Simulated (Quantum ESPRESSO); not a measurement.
**NaNiO2: orders under volume**

Aim: follow moments and order energies of NaNiO2 with volume.

Calculated with Quantum ESPRESSO 7.5; PBE; plane waves with GBRV 1.5 PBE potentials, no spin-orbit coupling.

## Step 1: The structure

Symmetry: C2/m, No. 12, monoclinic system. The conventional cell has a = 5.330 Å, b = 2.860 Å, c = 5.590 Å, α = 90.00°, β = 110.50°, γ = 90.00°. Nearest to Na lie 6 O at 2.29 to 2.34 Å. Ni has 6 O at 1.95 to 2.17 Å nearest. Nearest to O lie 3 Ni at 1.95 to 2.17 Å and 3 Na at 2.29 to 2.34 Å. Farther neighbours and most contacts between anions are not listed.

The cell comes from the Crystallography Open Database.

## Step 2: Volume 0.94, ferro +

All lengths scale alike; the factor is that of the volume. Atoms keep their fractional places. Seeded atoms are those given a starting moment.

pw.in reads:

```
&CONTROL
  calculation = 'scf'
  prefix = 'pwscf'
  outdir = './tmp'
  pseudo_dir = './pseudo'
  disk_io = 'nowf'
  tprnfor = .true.
  tstress = .true.
/
&SYSTEM
  ibrav = 0
  celldm(1) = 8
  nat = 4
  ntyp = 3
  ecutwfc = 40
  ecutrho = 280
  nbnd = 29
  occupations = 'smearing'
  smearing = 'fd'
  degauss = 0.00734986
  nspin = 2
  starting_magnetization(1) = 0
  starting_magnetization(2) = 0.1111
  starting_magnetization(3) = 0
/
&ELECTRONS
  conv_thr = 8d-09
  electron_maxstep = 150
  mixing_beta = 0.3
/
ATOMIC_SPECIES
Na     22.9898 na_pbe_v1.5.uspp.F.UPF
Ni     58.6934 ni_pbe_v1.4.uspp.F.UPF
O      15.9990 o_pbe_v1.2.uspp.F.UPF
CELL_PARAMETERS alat
   0.6166641641831   -0.3308929661459    0.0000000000000
   0.6166641641831    0.3308929661459    0.0000000000000
  -0.4529899857643    0.0000000000000    1.2115767524851
ATOMIC_POSITIONS crystal
Na      0.5000000000    0.5000000000    0.5000000000
Ni      0.0000000000    0.0000000000    0.0000000000
O       0.2780000000    0.2780000000    0.7950000000
O       0.7220000000    0.7220000000    0.2050000000
K_POINTS automatic
8 8 4 0 0 0
```

Command:

```sh
$ OMP_NUM_THREADS=1 mpirun -n 4 pw.x -nk 4 -in pw.in > pw.out
```

Output:

```text
Program PWSCF v.7.5 starts

     Message from routine setup:
     using ibrav=0 with symmetry is DISCOURAGED, use correct ibrav instead

     K-points division:     npool     =       4
     Subspace diagonalization in iterative solution of the eigenvalue problem:

     bravais-lattice index     =            0
     lattice parameter (alat)  =       8.0000  a.u.
     unit-cell volume          =     253.1554 (a.u.)^3
     number of atoms/cell      =            4
     number of atomic types    =            3
     number of electrons       =        39.00
     number of Kohn-Sham states=           29
     kinetic-energy cutoff     =      40.0000  Ry
     charge density cutoff     =     280.0000  Ry
     scf convergence threshold =      8.0E-09
     mixing beta               =       0.3000
     number of iterations used =            8  plain     mixing
     Exchange-correlation= SLA  PW   PBE  PBE
                           (   1   4   3   4   0   0   0)

     celldm(1)=   8.000000  celldm(2)=   0.000000  celldm(3)=   0.000000
     celldm(4)=   0.000000  celldm(5)=   0.000000  celldm(6)=   0.000000

     crystal axes: (cart. coord. in units of alat)
               a(1) = (   0.616664  -0.330893   0.000000 )
               a(2) = (   0.616664   0.330893   0.000000 )
               a(3) = (  -0.452990   0.000000   1.211577 )

     reciprocal axes: (cart. coord. in units 2 pi/alat)
               b(1) = (  0.810814 -1.511063  0.303151 )
               b(2) = (  0.810814  1.511063  0.303151 )
               b(3) = ( -0.000000  0.000000  0.825371 )

     PseudoPot. # 1 for Na read from file:
     na_pbe_v1.5.uspp.F.UPF
     Pseudo is Ultrasoft, Zval =  9.0

     PseudoPot. # 2 for Ni read from file:
     ni_pbe_v1.4.uspp.F.UPF
     Pseudo is Ultrasoft + core correction, Zval = 18.0

     PseudoPot. # 3 for O  read from file:
     o_pbe_v1.2.uspp.F.UPF
     Pseudo is Ultrasoft + core correction, Zval =  6.0

     atomic species   valence    mass     pseudopotential
     Na                9.00    22.98980     Na( 1.00)
     Ni               18.00    58.69340     Ni( 1.00)
     O                 6.00    15.99900     O ( 1.00)

     Starting magnetic structure
     atomic species   magnetization
     Na              0.000
     Ni              0.111
     O               0.000

      4 Sym. Ops., with inversion, found

   Cartesian axes

     site n.     atom                  positions (alat units)
         1        Na     tau(   1) = (   0.3901692   0.0000000   0.6057884  )
         2        Ni     tau(   2) = (   0.0000000   0.0000000   0.0000000  )
         3        O      tau(   3) = (  -0.0172618  -0.0000000   0.9632035  )
         4        O      tau(   4) = (   0.7976001  -0.0000000   0.2483732  )

     number of k points=    78  Fermi-Dirac smearing, width (Ry)=  0.0073
                       cart. coord. in units 2pi/alat
        k(    1) = (   0.0000000   0.0000000   0.0000000), wk =   0.0039062
        k(    2) = (   0.0000000   0.0000000   0.2063427), wk =   0.0078125
        k(    3) = (   0.0000000   0.0000000  -0.4126854), wk =   0.0039062
        k(    4) = (   0.1013518   0.1888828   0.0378939), wk =   0.0156250
        k(    5) = (   0.1013518   0.1888828   0.2442366), wk =   0.0156250
        [... 73 further k-points ...]

     Dense  grid:    19981 G-vectors     FFT dimensions: (  30,  30,  60)

     Smooth grid:     8697 G-vectors     FFT dimensions: (  24,  24,  45)

     Check: negative core charge=   -0.000009
     Generating pointlists ...
     new r_m :   0.2187 (alat units)  1.7494 (a.u.) for type    1
     new r_m :   0.1863 (alat units)  1.4902 (a.u.) for type    2
     new r_m :   0.1863 (alat units)  1.4902 (a.u.) for type    3

     Initial potential from superposition of free atoms

     starting charge      36.9937, renormalised to      39.0000
     Starting wfcs are   26 randomized atomic wfcs +    3 random wfcs

     Self-consistent Calculation

     iteration #  1     ecut=    40.00 Ry     beta= 0.30
     Davidson diagonalization with overlap
     ethr =  1.00E-02,  avg # of iterations =  5.2

     total energy              =    -499.19889308 Ry
     estimated scf accuracy    <      13.62394698 Ry

     total magnetization       =     1.50 Bohr mag/cell
     absolute magnetization    =     1.59 Bohr mag/cell

     iteration #  2     ecut=    40.00 Ry     beta= 0.30
     Davidson diagonalization with overlap
     ethr =  1.00E-02,  avg # of iterations =  2.7

     total energy              =    -502.36593526 Ry
     estimated scf accuracy    <       9.25165820 Ry

     total magnetization       =     0.27 Bohr mag/cell
     absolute magnetization    =     0.30 Bohr mag/cell

     [... further iterations left out ...]

     iteration # 13     ecut=    40.00 Ry     beta= 0.30
     Davidson diagonalization with overlap
     ethr =  3.87E-11,  avg # of iterations =  2.0

     total energy              =    -503.24603573 Ry
     estimated scf accuracy    <          9.9E-09 Ry

     total magnetization       =     0.99 Bohr mag/cell
     absolute magnetization    =     1.03 Bohr mag/cell

     iteration # 14     ecut=    40.00 Ry     beta= 0.30
     Davidson diagonalization with overlap
     ethr =  2.53E-11,  avg # of iterations =  2.0

     Magnetic moment per site  (integrated on atomic sphere of radius R)
     atom   1 (R=0.219)  charge=  7.9611  magn=  0.0043
     atom   2 (R=0.186)  charge= 15.2047  magn=  0.7096
     atom   3 (R=0.186)  charge=  5.2574  magn=  0.1182
     atom   4 (R=0.186)  charge=  5.2574  magn=  0.1182

     End of self-consistent calculation

     Number of k-points >= 100: set verbosity='high' to print the bands.

     the Fermi energy is    10.5331 ev

!    total energy              =    -503.24603620 Ry
     estimated scf accuracy    <          2.8E-10 Ry
     smearing contrib. (-TS)   =      -0.00255531 Ry
     internal energy E=F+TS    =    -503.24348089 Ry

     The total energy is F=E-TS. E is the sum of the following terms:
     one-electron contribution =    -335.91360883 Ry
     hartree contribution      =     188.09889303 Ry
     xc contribution           =     -64.62472580 Ry
     ewald contribution        =    -290.80403928 Ry

     total magnetization       =     0.99 Bohr mag/cell
     absolute magnetization    =     1.03 Bohr mag/cell

     convergence has been achieved in  14 iterations

     Forces acting on atoms (cartesian axes, Ry/au):

     atom    1 type  1   force =    -0.00000000   -0.00000000   -0.00000000
     atom    2 type  2   force =     0.00000000    0.00000000    0.00000000
     atom    3 type  3   force =     0.00491074   -0.00000000    0.02123206
     atom    4 type  3   force =    -0.00491074   -0.00000000   -0.02123206

     Total force =     0.030819     Total SCF correction =     0.000003

     Computing stress (Cartesian axis) and pressure

          total   stress  (Ry/bohr**3)                   (kbar)     P=       90.55
   0.00065943  -0.00000000   0.00002437           97.00       -0.00        3.58
   0.00000000   0.00073624  -0.00000000            0.00      108.30       -0.00
   0.00002437   0.00000000   0.00045090            3.58        0.00       66.33

=------------------------------------------------------------------------------=
   JOB DONE.
=------------------------------------------------------------------------------=
```

Elapsed: 33 s, on 4 MPI ranks of Arm Neoverse V1, shared host; peak memory 0.38 GiB; 2.2 min of CPU time.

Spin moment in the atom's sphere by atom:

| atom | spin moment in the atom's sphere (μB) |
| --- | --- |
| Na1 | 0.004 |
| Ni2 | 0.710 |
| O3 | 0.118 |
| O4 | 0.118 |

Numbers from this step:

```yaml
smearing_term_ts: 0.03477 eV
pressure: 9.055 GPa
magnetization: 0.994 μB
absolute_magnetization: 1.026 μB
final_state: ferromagnetic
```

## Step 3: Volume 0.94, no spin polarisation

pw.in: that of step 2 with these lines changed.

```diff
@@ -16,3 +16,3 @@
   ecutrho = 280
-  nbnd = 29
+  nbnd = 28
   occupations = 'smearing'
@@ -20,6 +20,2 @@
   degauss = 0.00734986
-  nspin = 2
-  starting_magnetization(1) = 0
-  starting_magnetization(2) = 0.1111
-  starting_magnetization(3) = 0
 /
```

Output:

```text
     [... lines left out ...]
Program PWSCF v.7.5 starts
     [... lines left out ...]
     number of atoms/cell      =            4
     [... lines left out ...]
     number of electrons       =        39.00
     number of Kohn-Sham states=           28
     kinetic-energy cutoff     =      40.0000  Ry
     charge density cutoff     =     280.0000  Ry
     scf convergence threshold =      8.0E-09
     [... lines left out ...]
      4 Sym. Ops., with inversion, found
     [... lines left out ...]
     number of k points=    78  Fermi-Dirac smearing, width (Ry)=  0.0073
     [... lines left out ...]
     iteration # 12     ecut=    40.00 Ry     beta= 0.30
     [... lines left out ...]
     the Fermi energy is    10.7315 ev
!    total energy              =    -503.23752365 Ry
     estimated scf accuracy    <          3.5E-09 Ry
     smearing contrib. (-TS)   =      -0.00872766 Ry
     [... lines left out ...]
     convergence has been achieved in  12 iterations
     [... lines left out ...]
     Total force =     0.035669     Total SCF correction =     0.000066
     [... lines left out ...]
          total   stress  (Ry/bohr**3)                   (kbar)     P=       89.72
     [... lines left out ...]
```

Elapsed: 15 s, on 4 MPI ranks; peak memory 0.31 GiB.

Numbers from this step:

- smearing term TS: 0.1187 eV
- pressure: 8.972 GPa
- final state: non-magnetic (no spin polarisation)

## Step 4: Volume 1.1, ferro +

pw.in: that of step 3 with these lines changed.

```diff
@@ -16,3 +16,3 @@
   ecutrho = 280
-  nbnd = 28
+  nbnd = 29
   occupations = 'smearing'
@@ -20,2 +20,6 @@
   degauss = 0.00734986
+  nspin = 2
+  starting_magnetization(1) = 0
+  starting_magnetization(2) = 0.1111
+  starting_magnetization(3) = 0
 /
@@ -31,5 +35,5 @@
 CELL_PARAMETERS alat
-   0.6166641641831   -0.3308929661459    0.0000000000000
-   0.6166641641831    0.3308929661459    0.0000000000000
-  -0.4529899857643    0.0000000000000    1.2115767524851
+   0.6498358326400   -0.3486923980015    0.0000000000000
+   0.6498358326400    0.3486923980015    0.0000000000000
+  -0.4773572743079    0.0000000000000    1.2767500261696
 ATOMIC_POSITIONS crystal
```

Output:

```text
     [... lines left out ...]
Program PWSCF v.7.5 starts
     [... lines left out ...]
     number of atoms/cell      =            4
     [... lines left out ...]
     number of electrons       =        39.00
     number of Kohn-Sham states=           29
     kinetic-energy cutoff     =      40.0000  Ry
     charge density cutoff     =     280.0000  Ry
     scf convergence threshold =      8.0E-09
     [... lines left out ...]
      4 Sym. Ops., with inversion, found
     [... lines left out ...]
     number of k points=    78  Fermi-Dirac smearing, width (Ry)=  0.0073
     [... lines left out ...]
     iteration # 15     ecut=    40.00 Ry     beta= 0.30
     [... lines left out ...]
     Magnetic moment per site  (integrated on atomic sphere of radius R)
     atom   1 (R=0.230)  charge=  7.9923  magn=  0.0039
     atom   2 (R=0.196)  charge= 15.4194  magn=  0.7466
     atom   3 (R=0.196)  charge=  5.4014  magn=  0.1077
     atom   4 (R=0.196)  charge=  5.4014  magn=  0.1077
     [... lines left out ...]
     the Fermi energy is     7.9193 ev
!    total energy              =    -503.24218375 Ry
     estimated scf accuracy    <          3.4E-09 Ry
     smearing contrib. (-TS)   =      -0.00340966 Ry
     [... lines left out ...]
     total magnetization       =     1.00 Bohr mag/cell
     absolute magnetization    =     1.04 Bohr mag/cell
     convergence has been achieved in  15 iterations
     [... lines left out ...]
     Total force =     0.073630     Total SCF correction =     0.000027
     [... lines left out ...]
          total   stress  (Ry/bohr**3)                   (kbar)     P=     -125.64
     [... lines left out ...]
```

Run time: 38 s. Hardware: 4 MPI ranks; peak memory 0.4 GiB.

Numbers from this step:

```yaml
smearing_term_ts: 0.04639 eV
pressure: -12.56 GPa
magnetization: 1.001 μB
absolute_magnetization: 1.039 μB
final_state: ferromagnetic
largest_moment: 0.7466 μB
```

## Step 5: Trends

The runs not shown differ from these in the moved quantity alone.

States, by row:

| volume | ferro + | no spin polarisation |
| --- | --- | --- |
| 0.94 | ferromagnetic | non-magnetic |
| 0.97 | ferromagnetic | non-magnetic |
| 1 | ferromagnetic | non-magnetic |
| 1.03 | ferromagnetic | non-magnetic |
| 1.06 | ferromagnetic | non-magnetic |
| 1.1 | ferromagnetic | non-magnetic |

Table of largest site moment, ferro + by volume:

| volume (factor) | largest site moment, ferro + (μB) |
| --- | --- |
| 0.9400 | 0.710 |
| 0.9700 | 0.716 |
| 1.0000 | 0.723 |
| 1.0300 | 0.729 |
| 1.0600 | 0.736 |
| 1.1000 | 0.747 |

Energy less that of the parallel start, no spin polarisation against volume:

| volume (factor) | energy less that of the parallel start, no spin polarisation (meV a seeded atom) |
| --- | --- |
| 0.9400 | 116 |
| 0.9700 | 117 |
| 1.0000 | 118 |
| 1.0300 | 119 |
| 1.0600 | 120 |
| 1.1000 | 120 |

Energy over the lowest against volume; values in meV an atom:

| volume (factor) | ferro + | no spin polarisation |
| --- | --- | --- |
| 0.9400 | 21.1 | 50.1 |
| 0.9700 | 5.64 | 34.9 |
| 1.0000 | 0 | 29.5 |
| 1.0300 | 2.65 | 32.3 |
| 1.0600 | 12.3 | 42.2 |
| 1.1000 | 34.2 | 64.4 |

## Step 6: Outcome

| Quantity | Value |
| --- | --- |
| moment, parallel start | 0.710 to 0.747 μB |
| states met from these starts | ferromagnetic |

What this shows: The moment of the parallel start goes from 0.710 μB at 0.94 to 0.747 μB at 1.1. The net moment of the cell goes from 0.994 to 1.00 μB. The radius of the spheres follows the nearest distance, so part of the change of the site moments is the spheres'. Only a parallel start was run beside the spinless one, so opposed or spiral orders, which may lie lower, are not probed. Energies are free energies at an electronic temperature of 1160 K, which lowers moments and differences where the moments are itinerant. No Hubbard term acts here. In such compounds local and semilocal functionals without one often delocalise the d electrons, and can shrink or lose moments and miss the size, sign and order of the couplings. The smearing term is large for its width, so states at the Fermi level are partly filled: at this level the cell is a metal or has a gap of a few widths at most.

[Logs and program files are shortened in this print: banners, set-up blocks, solver, clock and traceback lines can be left out without a mark of their own.]

[Logs are printed without paths, hosts, clocks, repeated set-up lines and the standing remarks that a program may print on its own settings, such as how far it seeks lower states.]

[Hosts, paths, dates, database ids (printed as entryN), source tags and the programs' standing remarks are cut or masked in the printed files.]

[Where a cell is said to come from a database of computed structures, the database is the Materials Project.]
